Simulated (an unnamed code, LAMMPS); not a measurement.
## Glassy 71SiO2-17Al2O3-4Li2O-4ZnO-4Gd2O3 (mol %) (81 atoms): a reference run and its variants

Density of this cell: 3.03 g/cm³. The cell holds 81 atoms: 17 Si, 8 Al, 2 Li, 1 Zn, 2 Gd and 51 O. Cell: a = 10.138 Å, b = 10.138 Å, c = 10.138 Å, α = 90.0°, β = 90.0°, γ = 90.0°. 81 atoms (17 Si, 8 Al, 2 Li, 1 Zn, 2 Gd, 51 O) placed at random at 2.84 g/cm³, melted at 4000 K for 10 ps at fixed volume with the Morse and Coulomb pair potential with partial charges (Pedone, Malavasi, Menziani, Cormack and Segre, J. Phys. Chem. B 110, 11780 (2006)). Quenched from 4000 K to 300 K at 50 K/ps and fixed volume, held 10 ps at zero pressure.

Geometry: as in the input.

Reference run: Kohn-Sham DFT, PBE, PAW (set soft_2), plane waves (unnamed code), cutoff 420 eV, Γ point, gaussian smearing of 0.025 eV, spin polarised, started with 2 parallel moments, ending at 14.0 μB in the cell.

- r.m.s. force component: 1.239 eV/Å
- pressure: 6.897 GPa
- gap (highest filled to lowest empty level): 2.021 eV
- SCF cycles: 56
- time: 2 min on 4 threads of Arm Neoverse V1, shared host

Variants, in no order:
A. cutoff 250 eV
B. k-mesh 2×2×2
C. cutoff 300 eV

**Question.** Rank the variants by how far their forces lie from the reference's, least first.

B, C, A.

```tsv
variant	Δ force, r.m.s. (meV/Å)	share of r.m.s. force (%)
B. k-mesh 2×2×2	4.93	0.398
C. cutoff 300 eV	34.0	2.74
A. cutoff 250 eV	162	13.1
```

The run was spin polarised, started with 2 parallel moments, ending at 14.0 μB in the cell; that starting order needn't be the real material's, and it bears on forces, charges and levels. Without a Hubbard term or exact exchange, open shells on Gd are likely too delocalised.

[Logs are printed without paths, hosts, clocks, repeated set-up lines and the standing remarks that a program may print on its own settings, such as how far it seeks lower states.]

[Hosts, paths, dates, database ids (printed as entryN), source tags and the programs' standing remarks are cut or masked in the printed files.]
